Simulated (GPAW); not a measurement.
# Plasmon dispersion in fcc aluminium: long-wave energy, q² coefficient and the loss peak at 0.941 1/Å

**Wanted.** Electron energy-loss work on aluminium needs the position of the bulk plasmon peak at the momentum transfer the spectrometer selects. Computed peaks are available at six momentum transfers along one reciprocal axis. This memo extracts the long-wave energy and the dispersion coefficient, compares them with the free-electron gas, and tests whether a line in $q^2$ can be carried to $q^*=0.941$ 1/Å.

## Why a line in q²

A plasmon is a longitudinal oscillation that sustains itself, so it sits where $\varepsilon(q,\omega)=0$. Treat the valence electrons as a uniform gas on a rigid positive background, responding to the average field only (the random-phase approximation). For $qv_F\ll\omega$ the Lindhard function then gives

$$\varepsilon=1-\frac{\omega_p^2}{\omega^2}\left[1+\frac35\left(\frac{qv_F}{\omega}\right)^2+\dots\right].$$

Setting this to zero, with $\omega\approx\omega_p$ inside the small term, gives $\omega^2=\omega_p^2+\frac35v_F^2q^2$. Expanding the square root to order $q^2$ leads to

$$E(q)=E_p+\alpha\frac{\hbar^2q^2}{m_0},\qquad \alpha_{\rm RPA}=\frac35\frac{E_F}{E_p}.$$

The slope against $q^2$ is therefore $b=2\alpha(\hbar^2/2m_0)$. The density $n=N_e/V$ alone fixes the free-electron values:

$$E_p^2=4\pi\frac{e^2}{4\pi\varepsilon_0}\frac{\hbar^2}{m_0}n,\qquad E_F=\frac{\hbar^2}{2m_0}(3\pi^2n)^{2/3}.$$

| quantity | symbol | value | unit | origin |
| --- | --- | --- | --- | --- |
| valence s and p electrons in the cell | $N_e$ | 3 | – | from the formula |
| volume of the cell | $V$ | 16.6 | Å³ | from the cell |
| withheld momentum transfer | $q^*$ | 0.941 | 1/Å | setting of the series |

Constants: $\hbar^2/2m_0$ = 3.81 eV Å²; $e^2/4\pi\varepsilon_0$ = 14.4 eV Å.

## Fitting the six peaks

The peaks come from a linear-response calculation on a PBE ground state, in the random-phase approximation with local fields. Each spectrum was smoothed with a Gaussian of 0.7 eV. The peak energy $E$ is the centre of the part above half height, weighted with the square of the loss. In the table, $u$ and $w$ are the deviations of $q^2$ and $E$ from their means; the last two column sums are $S_{xx}$ and $S_{xy}$.

Fitted rows; E is the centre of the peak above half height, weighted with the square of the loss, after smoothing with a Gaussian of 0.7 eV; u = q² less its mean, w = E less its mean; the sums of the last two columns are S_xx and S_xy (computed: GPAW 26.7.0, DFT, PBE, plane-wave PAW (GPAW data sets), scalar-relativistic, linear-response TDDFT, finite momentum transfer):

| q (1/Å) | width at half height (eV) | q² (1/Å²) | E (eV) | u | w | u² | u·w |
| --- | --- | --- | --- | --- | --- | --- | --- |
| 0.134 | 2.0 | 0.0180 | 15.22 | −0.25573 | −0.798 | 0.06540 | 0.20407 |
| 0.269 | 2.0 | 0.0724 | 15.39 | −0.20133 | −0.628 | 0.04053 | 0.12644 |
| 0.403 | 2.2 | 0.1624 | 15.66 | −0.11133 | −0.358 | 0.01239 | 0.03986 |
| 0.537 | 2.0 | 0.2884 | 16.05 | 0.01467 | 0.032 | 0.00022 | 0.00047 |
| 0.672 | 2.1 | 0.4516 | 16.56 | 0.17787 | 0.542 | 0.03164 | 0.09641 |
| 0.806 | 2.3 | 0.6496 | 17.23 | 0.37587 | 1.212 | 0.14128 | 0.45555 |
| sum |  | 1.6424 | 96.11 |  |  | 0.29146 | 0.92280 |
| mean |  | 0.27373 | 16.018 |  |  |  |  |

The least-squares slope and intercept are

$$b=\frac{S_{xy}}{S_{xx}}=\frac{0.92280}{0.29146}=3.17\ \text{eV Å}^2,$$

$$E_0=\bar Y-b\bar X=16.018-3.17\times0.27373=15.150\ \text{eV}.$$

Residuals of the line, E less (intercept + slope × q²) (arithmetic):

| q² | E | line | residual |
| --- | --- | --- | --- |
| 0.0180 | 15.22 | 15.207 | 0.013 |
| 0.0724 | 15.39 | 15.380 | 0.010 |
| 0.1624 | 15.66 | 15.665 | −0.005 |
| 0.2884 | 16.05 | 16.064 | −0.014 |
| 0.4516 | 16.56 | 16.582 | −0.022 |
| 0.6496 | 17.23 | 17.209 | 0.021 |

The root of the sum of squared residuals over $n-2=4$ is $s=0.019$ eV. The dispersion coefficient is

$$\alpha=\frac{b}{2(\hbar^2/2m_0)}=\frac{3.17}{2\times3.81}=0.416.$$

## The free-electron gas at the same density

$$E_p=\sqrt{4\pi\times14.4\times2\times3.81\times\frac{3}{16.6}}=15.79\ \text{eV}$$

$$E_F=3.81\left(3\pi^2\times\frac{3}{16.6}\right)^{2/3}=11.66\ \text{eV}$$

$$\alpha_{\rm RPA}=0.6\times\frac{11.66}{15.79}=0.443$$

The mode meets the electron-hole continuum near $q_c\approx\omega_p/v_F$. Since $\hbar v_F=2\sqrt{E_F\,\hbar^2/2m_0}$,

$$q_c\approx\frac{15.79}{2\sqrt{11.66\times3.81}}=1.18\ \text{1/Å}.$$

The withheld point lies below this estimate, but beyond the last fitted row.

## Carrying the line to the withheld point

With $X^*=0.941^2=0.8855$ 1/Å², the fitted line gives

$$E^*=15.150+3.17\times0.8855=17.96\ \text{eV}.$$

Keeping the fitted intercept but taking the free-electron slope gives

$$E^*_{\rm RPA}=15.150+2\times0.443\times3.81\times0.8855=18.14\ \text{eV}.$$

If the straight line were the true law, the standard error of the first prediction would be

$$\sigma_{\rm pred}=0.019\sqrt{1+\frac16+\frac{(0.8855-0.27373)^2}{0.29146}}=0.030\ \text{eV}.$$

| step | symbol | value | unit |
| --- | --- | --- | --- |
| slope | $b$ | 3.17 | eV Å² |
| long-wave plasmon energy, the intercept | $E_0$ | 15.150 | eV |
| scatter about the line | $s$ | 0.019 | eV |
| dispersion coefficient | $\alpha$ | 0.416 | – |
| free-electron plasmon energy | $E_p$ | 15.79 | eV |
| free-electron Fermi energy | $E_F$ | 11.66 | eV |
| free-electron dispersion coefficient | $\alpha_{\rm RPA}$ | 0.443 | – |
| estimate of the cutoff wavevector | $q_c$ | 1.18 | 1/Å |
| q² of the withheld row | $X^*$ | 0.8855 | 1/Å² |
| predicted peak, fitted line | $E^*$ | 17.96 | eV |
| predicted peak, fitted intercept with the free-electron slope | $E^*_{\rm RPA}$ | 18.14 | eV |
| standard error of a prediction at the withheld row | $\sigma_{\rm pred}$ | 0.030 | eV |

| quantity | estimate | reference | unit | estimate less reference |
| --- | --- | --- | --- | --- |
| peak at the withheld q, fitted line | 17.96 | 18.07 (a) | eV | −0.11 |
| the same, free-electron slope | 18.14 | 18.07 (a) | eV | +0.070 |
| free-electron plasmon energy, against the intercept | 15.79 | 15.15 (b) | eV | +0.64 (+4.2 %) |
| free-electron α, against the fitted one | 0.443 | 0.416 (b) | – | +0.027 (+6.5 %) |

(a) Full calculation of the withheld momentum transfer, by GPAW 26.7.0, DFT, PBE, plane-wave PAW (GPAW data sets), scalar-relativistic, linear-response TDDFT, finite momentum transfer.

(b) The fit above.

## What the misses mean

**The peak at $q^*$.** The line falls 0.11 eV short of the full calculation, well outside $\sigma_{\rm pred}$. The data show why: the curve bends upward. Its slope is about 3.1 eV Å² over the first four rows, 3.4 between the last two, and 3.6 from there to the withheld point. The residuals, positive in the first two rows and the last and negative in the three between, show the same bend. They are misfit rather than random error, so $\sigma_{\rm pred}$ carries no confidence level.

The free-electron gas itself has such a bend. At the next order the Lindhard bracket gains $\frac37(qv_F/\omega)^4+(\hbar q^2/2m_0\omega)^2$, the second term being the recoil of the electron. Solving again for the zero adds $Cq^4$ to $E(q)$, with

$$C=\frac{(\hbar^2/2m_0)^2}{2E_p}\left[1-\frac{12}{35}\left(\frac{E_F}{E_p}\right)^2\right],$$

roughly 0.4 eV Å⁴. This is worth about 0.3 eV at $q^*$. A line fitted to $q^4$ at the six tabulated values of $q^2$ reproduces about two thirds of it there, leaving about 0.1 eV. The omitted $q^4$ term is thus large enough to account for the miss. The agreement in size is only rough, since the centre of a broadened peak is itself uncertain by about a tenth of an eV.

The free-electron slope comes closer, at +0.07 eV, through compensation: its excess steepness stands in for the missing curvature.

**The long-wave energy.** The free-electron value is 4.2 % above the intercept. Both use the same cell, so the density is not the cause. Transitions at energies above the plasmon add a nearly constant polarisability. Replacing the 1 in $\varepsilon$ by $\varepsilon_b$ moves the long-wave zero to $E_p/\sqrt{\varepsilon_b}$, and an $\varepsilon_b$ above one by about 0.09 would suffice. Only the three valence electrons respond in the calculation, so core shells cannot be the source; valence transitions into high empty bands are the likely one. This is argued, not shown.

**The dispersion coefficient.** The free-electron $\alpha$ is 6.5 % above the fitted one, but the fitted slope is an average over a curve that steepens. Removing the free-electron $q^4$ term would bring the small-$q$ coefficient down to about 0.38, so the real gap is wider. A constant $\varepsilon_b$ cannot explain it: it leaves the term $\frac35v_F^2q^2$ in $\omega^2$ unchanged while lowering the plasmon energy, which raises $\alpha$. The likely source of the reduction is the band structure, through the dependence of its transitions on $q$ and $\omega$; this too is argued, not shown.

## Number to use, and how to improve it

For the long-wave limit, use 15.15 eV; the broadened peak and the k mesh leave a doubt of about a tenth of an eV. The coefficient 0.416 describes the fitted range as a whole. At 0.941 1/Å the line gives 17.96 eV, and the directly computed 18.07 eV is the better value.

A fit with a $q^4$ term, supported by more points between 0.806 1/Å and the cutoff, would remove the main error of the extrapolation. For comparison with a spectrometer, the response should also include an exchange-correlation kernel, which lowers the dispersion. A momentum-resolved measurement along the same axis would then test the result.

## Range of validity

- **Momentum:** the $q^2$ law needs $(qv_F/\omega)^2\ll1$; at $q^*$ this is already about a half. Beyond the cutoff the plasmon decays into electron-hole pairs, and at much larger $q$ single-electron recoil takes over.
- **Temperature:** the electrons must stay degenerate, $k_BT\ll E_F$, which holds throughout solid aluminium. Heating acts mainly through expansion, with $E_p\propto V^{-1/2}$.
- **Size:** the sample must be much thicker than $1/q$. In very thin films and small particles, surface modes and confinement matter.
- **Doping:** dilute alloying enters through $n$. Stronger alloying changes the bands and the damping as well.
- **Coupling:** the random-phase approximation is best at high density. In metals of lower electron density, exchange and correlation alter the dispersion more strongly.

Wall times in the study that this comes from, which may hold more runs than are used here (GPAW, PBE, Al, 1 atom, cutoff 500 eV), all on 1 thread of Arm Neoverse V1, shared host:

| run | k-mesh | local-field cutoff | wall time |
| --- | --- | --- | --- |
| SCF | 11×11×11 | – | 3.3 s |
| states at fixed density | 20×20×20 | – | 40 s |
| loss spectrum | 20×20×20 | 60 eV | 74 s |

Each time is that of one step. Some steps read the files of earlier runs, which need not all be listed here.

[Starting structures of one or more of these runs were taken from the Crystallography Open Database.]
